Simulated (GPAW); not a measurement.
Planning a run of GPAW 26.7.0 on GeAs (P-1). The input:

```python
import json
import numpy as np
from gpaw.mpi import world
from ase import Atoms
from gpaw import GPAW, PW, FermiDirac

atoms = Atoms(['Ge', 'Ge', 'Ge', 'Ge', 'Ge', 'Ge', 'As', 'As', 'As', 'As', 'As', 'As'],
    cell=[[3.7876454951, 0.0000000000, 0.0000000000],
      [1.8879958099, 8.2553302253, 0.0000000000],
      [0.0043951071, 2.5853590647, 9.4767203670]],
    scaled_positions=[[0.2601205800, 0.4796825300, 0.2091010500],
      [0.7398794200, 0.5203174700, 0.7908989500],
      [0.3682246700, 0.2615651100, 0.0808301800],
      [0.6317753300, 0.7384348900, 0.9191698200],
      [0.9318135800, 0.1350156200, 0.4094099100],
      [0.0681864200, 0.8649843800, 0.5905900900],
      [0.6623219300, 0.6757410200, 0.1775184300],
      [0.3376780700, 0.3242589800, 0.8224815700],
      [0.9607678900, 0.0749298800, 0.1743752100],
      [0.0392321100, 0.9250701200, 0.8256247900],
      [0.3463418400, 0.3065708000, 0.4530043400],
      [0.6536581600, 0.6934292000, 0.5469956600]],
    pbc=(True, True, True))
calc = GPAW(mode=PW(450),
    xc='LDA',
    kpts={'size': (6, 4, 4), 'gamma': True},
    occupations=FermiDirac(0.001),
    nbands=-12,
    convergence={'density': 1e-6, 'bands': -3},
    maxiter=100,
    txt='gs.txt')
atoms.calc = calc
res = {'energy': atoms.get_potential_energy()}
kpts = calc.get_ibz_k_points()
res['kpts'] = kpts
res['eigenvalues'] = [calc.get_eigenvalues(kpt=k) for k in range(len(kpts))]
res['n_electrons'] = calc.get_number_of_electrons()
calc.write('gs.gpw')

if world.rank == 0:
    with open('result.json', 'w') as f:
        json.dump(res, f, default=lambda x: x.tolist())
```

```sh
mpirun -n 4 gpaw python run.py
```

Q: Estimate wall time and host memory on 4 MPI ranks of Arm Neoverse V1, shared host.

It took 2 min; on shared hardware allow 60 s to 4 min. Peak host memory was 1.2 GiB.

[Paths, hosts, dates, memory and timing lines, banners, echoed tables and standing remarks are left out of the program output.]

[Logs are printed without paths, hosts, clocks, repeated set-up lines and the standing remarks that a program may print on its own settings, such as how far it seeks lower states.]

[Runs of the session that timed out or met a known fault of the program may be left out.]

[Hosts, paths, dates, database ids (printed as entryN), source tags and the programs' standing remarks are cut or masked in the printed files.]
